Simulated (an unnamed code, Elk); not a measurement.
# Accuracy in the optics of MgBr2 (model structure)

Aim: to see which settings the spectrum of MgBr2 (model structure) depends on. The structure is a model built here, which may or may not match a known phase. The cell is first relaxed with the unnamed code.

Program: Elk 11.2.3 (patched build). Level of theory: DFT, PBE, all-electron APW+lo, Dirac cores, scalar-relativistic bands, independent-particle optical response without local fields. Results are calculated unless marked as measured.

## (1) Set-up

The cell holds 3 atoms: 2 Br and 1 Mg. Its edges and angles: a = 3.893 Å, b = 3.893 Å, c = 29.846 Å, α = 90.0°, β = 90.0°, γ = 60.0°. All Mn replaced by Mg in a single layer of MnBr2. Vacuum lies along c. The height across the vacuum is the one that the program set for its solve, not the one typed.

## (2) Relaxation

Spectra hang on bond lengths, so the cell is first brought to its minimum.

This step: DFT, PBE, plane-wave PAW, default files, scalar-relativistic, relaxation (unnamed code).

input.yaml

```yaml
crystal:
  lattice:
    - [3.8929017874, 2.9e-09, 0.0]
    - [1.9464508912, 3.3713518437, 0.0]
    - [0.0, 0.0, 19.00877751]
  atoms:
    - { symbol: Br, position: [0.6666666667, 0.6666666667, 0.42048234] }
    - { symbol: Br, position: [0.3333333333, 0.3333333333, 0.57951766] }
    - { symbol: Mg, position: [0.0, 0.0, 0.5] }
  periodic: [true, true, false]
kpoints:
  mp_grid: { grid: [7, 7, 1] }
scf:
  occupations: { method: fermi_dirac, width: 0.05 }
hamiltonian:
  xc: pbe
output:
  forces: true
  stress: true
relax:
  f_tol: 0.02
  max_steps: 50
  cell: {}
```

Run with:

```bash
$ dft run input.yaml --threads 4 --pin off --max-ram 8192MiB --backend cpu --events-out ev --progress --plain --runs-dir out
```

Numbers of over 12 decimals in the logs are rounded to 6 here.

Log:

```text
[...]
F+E_penalty+E_count = -7494.68645096 eV   max|allowed force component| = 2.015e-3 eV/Å   (the final SCF, on the basis selected at the relaxed cell)
  cell:  # Å, volume = 389.9590 Å³
    - [3.884187, 2.8868983080043574e-9, 0]
    - [1.942093, 3.363804, 0]
    - [0, 0, 29.846134]
  atoms:
    - { symbol: Br, position: [0.666667, 0.666667, 0.267956] }
    - { symbol: Br, position: [0.333333, 0.333333, 0.368936] }
    - { symbol: Mg, position: [0, 0, 0.318446] }
[key lines of the parts left out:]
SCF converged after 6 iterations
Free energy (F): -7494.686451 eV
Fermi energy:    -5.002847 eV
P = ½ c Tr σ = -0.0255 N/m
```

It took 3.5 s on 4 threads of Arm Neoverse V2, shared host; peak memory 0.54 GiB.

With the open boundary the program solves in a cell lengthened to 29.8 Å along the normal; volumes below are of that cell.

Relaxation path:

| step | energy less that of the first step (eV) | largest force component (eV/Å) | volume (Å³) |
| --- | --- | --- | --- |
| 1 | 0.0000 | 0.0451 | 391.71 |
| 2 | -0.0002 | 0.0395 | 391.10 |
| 3 | -0.0006 | 0.0020 | 390.54 |
| 4 | -0.0006 | 0.0020 | 389.96 |
| 5* | -0.0006 | 0.0020 | 389.96 |

Relaxation steps marked * repeat the geometry before them on a plane-wave basis chosen anew for their cell, so energy and pressure can jump there.

The run keeps the 12 symmetry operations that it works with, so distortions that break them were not tested.

| cell as run | before | after | change |
| --- | --- | --- | --- |
| a (Å) | 3.893 | 3.884 | -0.2 % |
| b (Å) | 3.893 | 3.884 | -0.2 % |

Final coordinates:

```xyz
3
Lattice="3.8842 0.0000 0.0000 1.9421 3.3638 0.0000 0.0000 0.0000 29.8461" Properties=species:S:1:pos:R:3
Br    3.8842    2.2425    7.9974
Br    1.9421    1.1213   11.0113
Mg    0.0000    0.0000    9.5044
```

The relaxation ends with a largest force component of 0.0020 eV/Å.

## (3) Ground state

First the ground state: is it a metal or has it a gap?

This step: DFT, PBE, all-electron APW+lo, Dirac cores, scalar-relativistic bands, ground state (Elk 11.2.3 (patched build)).

The cell differs from the one that the last finished run ended in (c 29.846 → 19.009 Å).

elk.in

```
tasks
  0
  120

xctype
  20

nempty
  30

lorbcnd
  .true.

rgkmax
  7.0

swidth
  0.0018375

maxscl
  100

epsengy
  1e-05

sppath
  './'

avec
  7.340049159728 0.000000005468 0.000000000000
  3.670024575129 6.356669040085 0.000000000000
  0.000000000000 0.000000000000 35.921383457846

atoms
  2
  'Br.in'
  2
  0.666666666667 0.666666666667 0.420724044800   0.000 0.000 0.000
  0.333333333333 0.333333333333 0.579275955200   0.000 0.000 0.000
  'Mg.in'
  1
  1.000000000000 1.000000000000 0.500000000000   0.000 0.000 0.000

ngridk
  17 17 1
```

Run with:

```bash
$ OMP_NUM_THREADS=4 elk
```

Log:

```text
┌─────────────────────────┐
│ Elk code version 11.2.3 │
└─────────────────────────┘

All units are atomic (Hartree, Bohr, etc.)

┌─────────────────────────────────────────────────┐
│ Ground-state run starting from atomic densities │
└─────────────────────────────────────────────────┘

Lattice vectors :
   7.340049160      0.5468000000E-08   0.000000000
   3.670024575       6.356669040       0.000000000
   0.000000000       0.000000000       35.92138346

Reciprocal lattice vectors :
  0.8560140638     -0.4942199493       0.000000000
[...]
muffin-tins (core leakage)
  species : 1 (Br)
[...]
atom 2                    :    33.53474533     (  0.2298740020E-04)
  species : 2 (Mg)
   atom 1                    :    10.40989865     ( -0.9828258740E-07)
 total in muffin-tins        :    77.47938931
 total calculated charge     :    81.99972695
 total charge                :    82.00000000
 error                       :   0.2730479928E-03

┌──────────────────────────────┐
│ Self-consistent loop stopped │
└──────────────────────────────┘

Warning : the occupied levels lie far from the species files' linearisation energy :   0.3736229730

Wrote STATE.OUT
[key lines of the parts left out:]
total energy                :     -5413.7909192145
```

Read-outs, printed or worked out from the files:

| Item | Value |
| --- | --- |
| total energy | -5414 Ha |
| Fermi energy | -3.737 eV |
| DOS at the Fermi level | 2.01e-9 states/eV/cell |
| gap on the k-mesh | 4.769 eV |
| direct gap on the mesh | 4.769 eV |

There is a gap, 4.77 eV on this mesh (points off the mesh can give less), so no carriers' term is needed.

## (4) Independent particles

The spectrum is a sum over vertical transitions between filled and empty bands at the fixed density, so many empty bands are needed.

This step: DFT, PBE, all-electron APW+lo, Dirac cores, scalar-relativistic bands, independent-particle optical response without local fields (Elk 11.2.3 (patched build)).

Changes to elk.in since step 3:

```diff
@@ -1,4 +1,7 @@
 tasks
-  0
-  120
+  121
+
+optcomp
+  1 1
+  3 3
 
@@ -17,9 +20,7 @@
 swidth
-  0.0018375
+  0.0036749
 
-maxscl
-  100
-
-epsengy
-  1e-05
+wplot
+  400 100 0
+  0.0 0.55124
```

Run with:

```bash
$ OMP_NUM_THREADS=4 elk
```

Log:

```text
┌─────────────────────────────────┐
│ Elk code version 11.2.3 started │
└─────────────────────────────────┘

Info(readinput): the functional depends on the density's gradient
 muffin-tin radial points multiplied by    2.00000
 (not where nrmtscf is given)

┌────────────────────┐
│ Current task : 121 │
└────────────────────┘

Info(findsymcrys): atomic basis shift (lattice) :
   0.000000000       0.000000000      0.5000000000
See GEOMETRY.OUT for new atomic positions

Info(dielectric):
 dielectric tensor written to EPSILON_ij.OUT
 optical conductivity written to SIGMA_ij.OUT
 for components
  i = 1, j = 1
  i = 3, j = 3

┌──────────────────┐
│ Elk code stopped │
└──────────────────┘
```

Read-outs, printed or worked out from the files:

* static polarisability along x: 1.413 Å
* strongest absorbance peak: 9.784 eV
* peak absorbance: 18.00 %

The absorbance of the free sheet, E ∥ x has structure finer than the step of the table below, so its rows give means over 0.5 eV, whole bins alone (the curve runs from 0 to 15.0 eV). Peaks (eV: height): 7.20: 16.8, 9.19: 16.0, 9.79: 18.0.

Values under the direct gap are tails of Lorentzian lines. Absorbance of the free sheet, E ∥ x against photon energy; means over each step:

| photon energy (eV) | absorbance of the free sheet, E ∥ x (%) |
| --- | --- |
| 0.5 | 7.8e-4 |
| 1.0 | 0.00305 |
| 1.5 | 0.00714 |
| 2.0 | 0.0137 |
| 2.5 | 0.0238 |
| 3.0 | 0.0399 |
| 3.5 | 0.0676 |
| 4.0 | 0.126 |
| 4.5 | 0.430 |
| 5.0 | 2.11 |
| 5.5 | 2.67 |
| 6.0 | 3.49 |
| 6.5 | 9.25 |
| 7.0 | 14.7 |
| 7.5 | 13.1 |
| 8.0 | 12.1 |
| 8.5 | 13.4 |
| 9.0 | 14.6 |
| 9.5 | 14.8 |
| 10.0 | 16.0 |
| 10.5 | 10.1 |
| 11.0 | 7.41 |
| 11.5 | 7.58 |
| 12.0 | 6.37 |
| 12.5 | 6.15 |
| 13.0 | 6.25 |
| 13.5 | 4.40 |
| 14.0 | 3.39 |
| 14.5 | 3.13 |

## (5) RPA with local fields

Local fields let the induced charge screen the field inside the cell, which as a rule lowers ε, most along directions where the density is uneven.

This step: DFT, PBE, all-electron APW+lo, Dirac cores, scalar-relativistic bands, RPA, optical limit (Elk 11.2.3 (patched build)).

Changes to elk.in since step 4:

```diff
@@ -1,3 +1,9 @@
 tasks
-  121
+  320
+
+fxctype
+  1
+
+gmaxrf
+  2.2
```

Run with:

```bash
$ OMP_NUM_THREADS=4 elk
```

Log:

```text

```

The run was cut off at its time limit.

## (6) Loss at finite momentum

The inverse dielectric function at finite momentum is what electrons and inelastic X-rays measure.

This step: DFT, PBE, all-electron APW+lo, Dirac cores, scalar-relativistic bands, RPA, finite momentum transfer (Elk 11.2.3 (patched build)).

Changes to elk.in since step 5:

```diff
@@ -9,5 +9,4 @@
 
-optcomp
-  1 1
-  3 3
+vecql
+  0.235294117647 0.000000000000 0.000000000000
 
@@ -30,3 +29,3 @@
   400 100 0
-  0.0 0.55124
+  0.0 1.10248
```

Run with:

```bash
$ OMP_NUM_THREADS=4 elk
```

Log:

```text

```

The run was cut off at its time limit.

## (7) Summary of results

```
static polarisability along x : 1.41 Å
strongest absorbance peak     : 9.78 eV
peak absorbance               : 18.0 %
```

**Reading.** In the base run the highest peak of the absorbance is 18.0 % of normally incident light, at 9.78 eV (E ∥ x, up to 15 eV). Excitons and phonon-assisted transitions are missing, and so are local fields; PBE gaps are as a rule too small, which pulls the onset down and the polarisability up. The sum runs over mesh points, so small or evenly spaced maxima can still be ripples of the mesh. In the base run the cell is 19.0 Å high, and the in-plane polarisability is (ε − 1) times that height over 4π; a run in another cell uses its own height. The mesh misses the corner K of the hexagonal zone, so gaps read from it can be too wide where band edges lie there. Besides steps told in other documents, this task had 3 steps that ran out of time; those not told in a step above aren't shown.

[Machine, clock and banner lines and Python warnings are left out of the logs.]

[Logs are printed without paths, hosts, clocks, repeated set-up lines and the standing remarks that a program may print on its own settings, such as how far it seeks lower states.]

[Hosts, paths, dates, database ids (printed as entryN), source tags and the programs' standing remarks are cut or masked in the printed files.]
